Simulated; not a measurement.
# Collinear magnetic orders of BaGd2NiO5, part 3 of 4

A self-consistent run ends on one state, which hangs on the start. Several orders of BaGd2NiO5 are therefore started and their energies compared.

Plane-wave spin-polarised DFT; first run at PBEsol with U = 6 eV on Gd f and U = 6 eV on Ni d; each input names its own settings.

So far, largest site moment (μB): step 2 (run 1 (ferro +++)) 6.84; step 3 (run 2 (ferri ++−)) 6.83; step 4 (order 3, typed as antiferro q=(1/2,1/2,1/2) +−−++−) 6.85; step 5 (run 4 (antiferro q=(0,1/2,1/2) +−−+−+)) 6.84; step 6 (run 5 (antiferro q=(0,0,1/2) +−−++−)) 6.84.

## Step 7: Order 6, typed as antiferro q=(0,1/2,1/2) +−−+−+

Level of this step: PBEsol with U = 6 eV on Gd f and U = 6 eV on Ni d; plane-wave spin-polarised DFT, collinear, default PAW files, self-consistent single point.

The same order again, its shells started from the orbital state of the lowest run.

input.yaml reads:

```yaml
crystal:
  lattice:
    - [-1.89425, 2.8777, 5.6658]
    - [3.7885, -5.7554, 11.3316]
    - [3.7885, 0.0, 0.0]
  atoms:
    - { symbol: Ba, position: [0.5, 0.75, 0.5] }
    - { symbol: Ba, position: [0.5, 0.25, 0.5] }
    - { symbol: Gd, position: [0.2028, 0.1014, 0.0], spin: 7.0 }
    - { symbol: Gd, position: [0.2028, 0.6014, 0.0], spin: -7.0 }
    - { symbol: Gd, position: [0.7972, 0.3986, 0.0], spin: -7.0 }
    - { symbol: Gd, position: [0.7972, 0.8986, 0.0], spin: 7.0 }
    - { symbol: Ni, position: [0.0, 0.0, 0.5], spin: -2.0 }
    - { symbol: Ni, position: [0.0, 0.5, 0.5], spin: 2.0 }
    - { symbol: O, position: [0.3876, 0.9531, 0.7407] }
    - { symbol: O, position: [0.3876, 0.4531, 0.7407] }
    - { symbol: O, position: [0.9062, 0.1938, 0.2593] }
    - { symbol: O, position: [0.9062, 0.6938, 0.2593] }
    - { symbol: O, position: [0.6124, 0.0469, 0.2593] }
    - { symbol: O, position: [0.6124, 0.5469, 0.2593] }
    - { symbol: O, position: [0.0938, 0.8062, 0.7407] }
    - { symbol: O, position: [0.0938, 0.3062, 0.7407] }
    - { symbol: O, position: [0.0, 0.0, 0.0] }
    - { symbol: O, position: [0.0, 0.5, 0.0] }
magnetization:
  spin_polarized: true
kpoints:
  mp_grid: { grid: [8, 4, 8] }
hamiltonian:
  xc: pbesol
  hubbard:
    occupation_matrices:
      a1_more:
        matrix:
          - [0.998, 0.0, 0.0, 0.0, 0.0, 0.0, 0.0]
          - [0.0, 0.998, 0.0, 0.0, 0.0, 0.0, 0.0]
          - [0.0, 0.0, 0.998, 0.0, 0.0, 0.0, 0.0]
          - [0.0, 0.0, 0.0, 0.998, 0.0, 0.0, 0.0]
          - [0.0, 0.0, 0.0, 0.0, 0.998, 0.0, 0.0]
          - [0.0, 0.0, 0.0, 0.0, 0.0, 0.998, 0.0]
          - [0.0, 0.0, 0.0, 0.0, 0.0, 0.0, 0.998]
      a1_less:
        matrix:
          - [0.0135, -0.0002, 0.0, 0.0002, 0.0, 0.0, 0.0]
          - [-0.0002, 0.0075, 0.0, 0.0002, 0.0, 0.0003, 0.0]
          - [0.0, 0.0, 0.014, -0.0003, -0.0001, 0.0, -0.004]
          - [0.0002, 0.0002, -0.0003, 0.0074, 0.0, 0.0, 0.0001]
          - [0.0, 0.0, -0.0001, 0.0, 0.0092, 0.0, 0.0]
          - [0.0, 0.0003, 0.0, 0.0, 0.0, 0.006, 0.0]
          - [0.0, 0.0, -0.004, 0.0001, 0.0, 0.0, 0.0113]
      a2_more:
        matrix:
          - [0.998, 0.0, 0.0, 0.0, 0.0, 0.0, 0.0]
          - [0.0, 0.998, 0.0, 0.0, 0.0, 0.0, 0.0]
          - [0.0, 0.0, 0.998, 0.0, 0.0, 0.0, 0.0]
          - [0.0, 0.0, 0.0, 0.998, 0.0, 0.0, 0.0]
          - [0.0, 0.0, 0.0, 0.0, 0.998, 0.0, 0.0]
          - [0.0, 0.0, 0.0, 0.0, 0.0, 0.998, 0.0]
          - [0.0, 0.0, 0.0, 0.0, 0.0, 0.0, 0.998]
      a2_less:
        matrix:
          - [0.0135, -0.0002, 0.0, 0.0002, 0.0, 0.0, 0.0]
          - [-0.0002, 0.0075, 0.0, 0.0002, 0.0, 0.0003, 0.0]
          - [0.0, 0.0, 0.014, -0.0003, -0.0001, 0.0, -0.004]
          - [0.0002, 0.0002, -0.0003, 0.0074, 0.0, 0.0, 0.0001]
          - [0.0, 0.0, -0.0001, 0.0, 0.0092, 0.0, 0.0]
          - [0.0, 0.0003, 0.0, 0.0, 0.0, 0.006, 0.0]
          - [0.0, 0.0, -0.004, 0.0001, 0.0, 0.0, 0.0113]
      a3_more:
        matrix:
          - [0.993, 0.0002, 0.0001, 0.0023, 0.0]
          - [0.0002, 0.9909, 0.0, 0.0001, 0.0]
          - [0.0001, 0.0, 0.9977, -0.0002, 0.0]
          - [0.0023, 0.0001, -0.0002, 0.9893, 0.0]
          - [0.0, 0.0, 0.0, 0.0, 0.9972]
      a3_less:
        matrix:
          - [0.7762, 0.0002, -0.0006, 0.3359, 0.0]
          - [0.0002, 0.986, 0.0004, -0.0008, 0.0]
          - [-0.0006, 0.0004, 0.1471, 0.0011, -0.0001]
          - [0.3359, -0.0008, 0.0011, 0.4629, 0.0]
          - [0.0, 0.0, -0.0001, 0.0, 0.9949]
    sites:
      - { site: 2, l: f, u_eff: 6.0, starting_ns: [{ spin: up, occupation_matrix: a1_more }, { spin: down, occupation_matrix: a1_less }] }
      - { site: 3, l: f, u_eff: 6.0, starting_ns: [{ spin: up, occupation_matrix: a1_less }, { spin: down, occupation_matrix: a1_more }] }
      - { site: 4, l: f, u_eff: 6.0, starting_ns: [{ spin: up, occupation_matrix: a2_less }, { spin: down, occupation_matrix: a2_more }] }
      - { site: 5, l: f, u_eff: 6.0, starting_ns: [{ spin: up, occupation_matrix: a2_more }, { spin: down, occupation_matrix: a2_less }] }
      - { site: 6, l: d, u_eff: 6.0, starting_ns: [{ spin: up, occupation_matrix: a3_less }, { spin: down, occupation_matrix: a3_more }] }
      - { site: 7, l: d, u_eff: 6.0, starting_ns: [{ spin: up, occupation_matrix: a3_more }, { spin: down, occupation_matrix: a3_less }] }
    projectors: ortho-atomic
scf:
  occupations: { method: fermi_dirac, width: 0.02 }
  lower_state_search: "off"
checkpoint:
  write: ground.run
  compress: false
  write_wavefunctions: false
  write_every: 100000
```

The run is started by

```sh
$ dft run input.yaml --threads 4 --pin off --max-ram 16384MiB --backend cpu --events-out ev --progress --plain --runs-dir out
```

Numbers of over 12 decimals in the logs are rounded to 6 here.

The log of the run:

```text
[...]
Free energy (F): -65874.909067 eV
[...]
Internal energy: -65874.909067 eV  (E = F + TS)
E sigma→0 (E₀):  -65874.909067 eV
Fermi energy:    13.727587 eV
[...]
--- Specified on-site occupations, and those of the state reported ---
  electrons in the specified blocks: 44.8900 specified, 44.8652 found
[...]
and 4 further, of a largest change up to 0.0007
Occupation matrices written to <dir>
[key lines of the parts left out:]
SCF converged after 15 iterations
Magnetization: 0.0000 μB (94.0000 up, 94.0000 down)
```

The job ended after 2.2 min (4 threads of Arm Neoverse V2, shared host; peak memory 5.9 GiB; 8.7 min of CPU time).

The run ends antiferromagnetic, with moments up to 6.84 μB, 0.0870 meV an atom below the first run in free energy.

It ends on the same state as the earlier run of this order.

## Step 8: Run 7 (ferro +++)

The same order again, its shells started from the orbital state of the lowest run.

input.yaml reads:

```yaml
crystal:
  lattice:
    - [-1.89425, 2.8777, 5.6658]
    - [1.89425, -2.8777, 5.6658]
    - [1.89425, 2.8777, -5.6658]
  atoms:
    - { symbol: Ba, position: [0.5, 0.0, 0.5] }
    - { symbol: Gd, position: [0.2028, 0.2028, 0.0], spin: 7.0 }
    - { symbol: Gd, position: [0.7972, 0.7972, 0.0], spin: 7.0 }
    - { symbol: Ni, position: [0.0, 0.5, 0.5], spin: 2.0 }
    - { symbol: O, position: [0.3876, 0.6469, 0.7407] }
    - { symbol: O, position: [0.9062, 0.6469, 0.2593] }
    - { symbol: O, position: [0.6124, 0.3531, 0.2593] }
    - { symbol: O, position: [0.0938, 0.3531, 0.7407] }
    - { symbol: O, position: [0.0, 0.0, 0.0] }
magnetization:
  spin_polarized: true
kpoints:
  mp_grid: { grid: [8, 8, 8] }
hamiltonian:
  xc: pbesol
  hubbard:
    occupation_matrices:
      a1_more:
        matrix:
          - [0.998, 0.0, 0.0, 0.0, 0.0, 0.0, 0.0]
          - [0.0, 0.998, 0.0, 0.0, 0.0, 0.0, 0.0]
          - [0.0, 0.0, 0.998, 0.0, 0.0, 0.0, 0.0]
          - [0.0, 0.0, 0.0, 0.998, 0.0, 0.0, 0.0]
          - [0.0, 0.0, 0.0, 0.0, 0.998, 0.0, 0.0]
          - [0.0, 0.0, 0.0, 0.0, 0.0, 0.998, 0.0]
          - [0.0, 0.0, 0.0, 0.0, 0.0, 0.0, 0.998]
      a1_less:
        matrix:
          - [0.0135, -0.0002, 0.0, 0.0002, 0.0, 0.0, 0.0]
          - [-0.0002, 0.0075, 0.0, 0.0002, 0.0, 0.0003, 0.0]
          - [0.0, 0.0, 0.014, -0.0003, -0.0001, 0.0, -0.004]
          - [0.0002, 0.0002, -0.0003, 0.0074, 0.0, 0.0, 0.0001]
          - [0.0, 0.0, -0.0001, 0.0, 0.0092, 0.0, 0.0]
          - [0.0, 0.0003, 0.0, 0.0, 0.0, 0.006, 0.0]
          - [0.0, 0.0, -0.004, 0.0001, 0.0, 0.0, 0.0113]
      a2_more:
        matrix:
          - [0.998, 0.0, 0.0, 0.0, 0.0, 0.0, 0.0]
          - [0.0, 0.998, 0.0, 0.0, 0.0, 0.0, 0.0]
          - [0.0, 0.0, 0.998, 0.0, 0.0, 0.0, 0.0]
          - [0.0, 0.0, 0.0, 0.998, 0.0, 0.0, 0.0]
          - [0.0, 0.0, 0.0, 0.0, 0.998, 0.0, 0.0]
          - [0.0, 0.0, 0.0, 0.0, 0.0, 0.998, 0.0]
          - [0.0, 0.0, 0.0, 0.0, 0.0, 0.0, 0.998]
      a2_less:
        matrix:
          - [0.0135, -0.0002, 0.0, 0.0002, 0.0, 0.0, 0.0]
          - [-0.0002, 0.0075, 0.0, 0.0002, 0.0, 0.0003, 0.0]
          - [0.0, 0.0, 0.014, -0.0003, -0.0001, 0.0, -0.004]
          - [0.0002, 0.0002, -0.0003, 0.0074, 0.0, 0.0, 0.0001]
          - [0.0, 0.0, -0.0001, 0.0, 0.0092, 0.0, 0.0]
          - [0.0, 0.0003, 0.0, 0.0, 0.0, 0.006, 0.0]
          - [0.0, 0.0, -0.004, 0.0001, 0.0, 0.0, 0.0113]
      a3_more:
        matrix:
          - [0.993, 0.0002, 0.0001, 0.0023, 0.0]
          - [0.0002, 0.9909, 0.0, 0.0001, 0.0]
          - [0.0001, 0.0, 0.9977, -0.0002, 0.0]
          - [0.0023, 0.0001, -0.0002, 0.9893, 0.0]
          - [0.0, 0.0, 0.0, 0.0, 0.9972]
      a3_less:
        matrix:
          - [0.7762, 0.0002, -0.0006, 0.3359, 0.0]
          - [0.0002, 0.986, 0.0004, -0.0008, 0.0]
          - [-0.0006, 0.0004, 0.1471, 0.0011, -0.0001]
          - [0.3359, -0.0008, 0.0011, 0.4629, 0.0]
          - [0.0, 0.0, -0.0001, 0.0, 0.9949]
    sites:
      - { site: 1, l: f, u_eff: 6.0, starting_ns: [{ spin: up, occupation_matrix: a1_more }, { spin: down, occupation_matrix: a1_less }] }
      - { site: 2, l: f, u_eff: 6.0, starting_ns: [{ spin: up, occupation_matrix: a2_more }, { spin: down, occupation_matrix: a2_less }] }
      - { site: 3, l: d, u_eff: 6.0, starting_ns: [{ spin: up, occupation_matrix: a3_more }, { spin: down, occupation_matrix: a3_less }] }
    projectors: ortho-atomic
scf:
  occupations: { method: fermi_dirac, width: 0.02 }
  lower_state_search: "off"
checkpoint:
  write: ground.run
  compress: false
  write_wavefunctions: false
  write_every: 100000
```

The log of the run:

```text
[...]
Crystal: 9 atoms, lattice volume = 123.539 Å³
Basis set: ecut = 420 eV, 2413 PW (Γ), FFT grids on a1+a3, a2+a3, a3
Bands: 66, of which v1, the nominal top of the filled ones, is band 47 counted from 1 (46 counted from 0)
Symmetry: 2 space group operations
k-points: 260 of 512
[...]
Starting moments: Σ|m| = 16 μB on 3 of 9 sites
[...]
Free energy (F): -32937.453750 eV
[...]
Internal energy: -32937.453750 eV  (E = F + TS)
E sigma→0 (E₀):  -32937.453750 eV
Fermi energy:    13.715889 eV
[...]
--- Specified on-site occupations, and those of the state reported ---
  electrons in the specified blocks: 22.4450 specified, 22.4286 found
[...]
Occupation matrices written to <dir>
[key lines of the parts left out:]
SCF converged after 15 iterations
Magnetization: 16.0000 μB (55.0000 up, 39.0000 down)
```

Run time: 1.7 min. Hardware: 4 threads; peak memory 3.2 GiB; 6.4 min of CPU time.

The run ends ferromagnetic, with moments up to 6.84 μB.

It ends on the same state as the earlier run of this order.

## Step 9: Order 8, typed as antiferro q=(1/2,1/2,1/2) +−−++−

An open shell under U can end in several orbital states, so this order is run again from the occupation matrices of the lowest run so far.

Edit input.yaml of step 8 so:

```diff
@@ -2,15 +2,24 @@
   lattice:
-    - [-1.89425, 2.8777, 5.6658]
-    - [1.89425, -2.8777, 5.6658]
-    - [1.89425, 2.8777, -5.6658]
+    - [-3.7885, 5.7554, 11.3316]
+    - [0.0, 0.0, 11.3316]
+    - [0.0, 5.7554, 0.0]
   atoms:
+    - { symbol: Ba, position: [0.0, 0.0, 0.5] }
     - { symbol: Ba, position: [0.5, 0.0, 0.5] }
-    - { symbol: Gd, position: [0.2028, 0.2028, 0.0], spin: 7.0 }
-    - { symbol: Gd, position: [0.7972, 0.7972, 0.0], spin: 7.0 }
-    - { symbol: Ni, position: [0.0, 0.5, 0.5], spin: 2.0 }
-    - { symbol: O, position: [0.3876, 0.6469, 0.7407] }
-    - { symbol: O, position: [0.9062, 0.6469, 0.2593] }
-    - { symbol: O, position: [0.6124, 0.3531, 0.2593] }
-    - { symbol: O, position: [0.0938, 0.3531, 0.7407] }
+    - { symbol: Gd, position: [0.0, 0.2028, 0.0], spin: 7.0 }
+    - { symbol: Gd, position: [0.5, 0.2028, 0.0], spin: -7.0 }
+    - { symbol: Gd, position: [0.0, 0.7972, 0.0], spin: -7.0 }
+    - { symbol: Gd, position: [0.5, 0.7972, 0.0], spin: 7.0 }
+    - { symbol: Ni, position: [0.5, 0.5, 0.5], spin: 2.0 }
+    - { symbol: Ni, position: [0.0, 0.5, 0.5], spin: -2.0 }
+    - { symbol: O, position: [0.5, 0.6469, 0.7407] }
+    - { symbol: O, position: [0.0, 0.6469, 0.7407] }
+    - { symbol: O, position: [0.0, 0.6469, 0.2593] }
+    - { symbol: O, position: [0.5, 0.6469, 0.2593] }
+    - { symbol: O, position: [0.0, 0.3531, 0.2593] }
+    - { symbol: O, position: [0.5, 0.3531, 0.2593] }
+    - { symbol: O, position: [0.5, 0.3531, 0.7407] }
+    - { symbol: O, position: [0.0, 0.3531, 0.7407] }
     - { symbol: O, position: [0.0, 0.0, 0.0] }
+    - { symbol: O, position: [0.5, 0.0, 0.0] }
 magnetization:
@@ -18,3 +27,3 @@
 kpoints:
-  mp_grid: { grid: [8, 8, 8] }
+  mp_grid: { grid: [4, 8, 8] }
 hamiltonian:
@@ -74,5 +83,8 @@
     sites:
-      - { site: 1, l: f, u_eff: 6.0, starting_ns: [{ spin: up, occupation_matrix: a1_more }, { spin: down, occupation_matrix: a1_less }] }
-      - { site: 2, l: f, u_eff: 6.0, starting_ns: [{ spin: up, occupation_matrix: a2_more }, { spin: down, occupation_matrix: a2_less }] }
-      - { site: 3, l: d, u_eff: 6.0, starting_ns: [{ spin: up, occupation_matrix: a3_more }, { spin: down, occupation_matrix: a3_less }] }
+      - { site: 2, l: f, u_eff: 6.0, starting_ns: [{ spin: up, occupation_matrix: a1_more }, { spin: down, occupation_matrix: a1_less }] }
+      - { site: 3, l: f, u_eff: 6.0, starting_ns: [{ spin: up, occupation_matrix: a1_less }, { spin: down, occupation_matrix: a1_more }] }
+      - { site: 4, l: f, u_eff: 6.0, starting_ns: [{ spin: up, occupation_matrix: a2_less }, { spin: down, occupation_matrix: a2_more }] }
+      - { site: 5, l: f, u_eff: 6.0, starting_ns: [{ spin: up, occupation_matrix: a2_more }, { spin: down, occupation_matrix: a2_less }] }
+      - { site: 6, l: d, u_eff: 6.0, starting_ns: [{ spin: up, occupation_matrix: a3_more }, { spin: down, occupation_matrix: a3_less }] }
+      - { site: 7, l: d, u_eff: 6.0, starting_ns: [{ spin: up, occupation_matrix: a3_less }, { spin: down, occupation_matrix: a3_more }] }
     projectors: ortho-atomic
```

The log of the run:

```text
[...]
Crystal: 18 atoms, lattice volume = 247.078 Å³
Basis set: ecut = 420 eV, 4831 PW (Γ)
Bands: 132, of which v1, the nominal top of the filled ones, is band 94 counted from 1 (93 counted from 0)
Symmetry: 1 space group operations
k-points: 132 of 256 (time reversal used)
[...]
Starting moments: Σ|m| = 32 μB on 6 of 18 sites
[...]
Free energy (F): -65874.896518 eV
[...]
Internal energy: -65874.896518 eV  (E = F + TS)
E sigma→0 (E₀):  -65874.896518 eV
Fermi energy:    13.757254 eV
[...]
--- Specified on-site occupations, and those of the state reported ---
  electrons in the specified blocks: 44.8900 specified, 44.8610 found
[...]
and 4 further, of a largest change up to 0.0008
Occupation matrices written to <dir>
[key lines of the parts left out:]
SCF converged after 15 iterations
Magnetization: 0.0000 μB (94.0000 up, 94.0000 down)
```

Wall time 3.7 min (4 threads); peak memory 5.8 GiB.

The run ends antiferromagnetic, with moments up to 6.85 μB, 0.610 meV an atom above the first run in free energy.

It ends on the same state as the earlier run of this order.

[end of part 3 of 4]

[Logs and program files are shortened in this print: banners, set-up blocks, solver, clock and traceback lines can be left out without a mark of their own.]

[Logs are printed without paths, hosts, clocks, repeated set-up lines and the standing remarks that a program may print on its own settings, such as how far it seeks lower states.]

[Hosts, paths, dates, database ids (printed as entryN), source tags and the programs' standing remarks are cut or masked in the printed files.]

[Where a cell is said to come from a database of computed structures, the database is the Materials Project.]
